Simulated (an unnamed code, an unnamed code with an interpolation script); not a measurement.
Rows from a G0W0 calculation on TlGaTe2 (I4/mcm) (unnamed code; G0W0 on LDA, plane waves, PAW; PAW set soft_1; 4×4×4 mesh, 1017 empty bands, screening to 150 eV, PAW set soft_1 files), in eV. Spin-orbit coupling is left out.

```
row      Σx     Σc     Vxc     Z
  A  -15.72   1.24  -14.12  0.74
  B  -10.70  -3.64  -14.63  0.76
  C  -15.60   1.45  -13.78  0.73
  D  -15.95   0.50  -15.10  0.76
  E   -9.59  -4.27  -14.26  0.75
  F   -8.32  -3.24  -11.80  0.78
```

Which rows are filled states and which are empty ones, and how can one tell?

Filled: A, C and D. Empty: B, E and F. The sign of Σc tells: for a filled state bare exchange, which holds its interaction with itself, lies below Vxc (Σx − Vxc is -0.8 eV or lower here) and screening gives part back as a positive Σc. For an empty state Σx lies above Vxc (+3.5 eV or more) and the Coulomb hole leaves Σc negative.

Run time: 6.3 min on 1 × NVIDIA H100 80GB HBM3 (shared by up to 6 runs) with 2 threads of AMD EPYC 7R13 (Zen 3), shared host (unnamed code, G0W0, LDA, TlGaTe2, 8 atoms, k-mesh 4×4×4, cutoff 420 eV, 1017 empty bands, screening cutoff 150 eV, contour deformation).

[Paths, hosts, dates, memory and timing lines, banners, echoed tables and standing remarks are left out of the program output.]

[Logs are printed without paths, hosts, clocks, repeated set-up lines and the standing remarks that a program may print on its own settings, such as how far it seeks lower states.]

[Runs of the session that timed out or met a known fault of the program may be left out.]

[Hosts, paths, dates, database ids (printed as entryN), source tags and the programs' standing remarks are cut or masked in the printed files.]
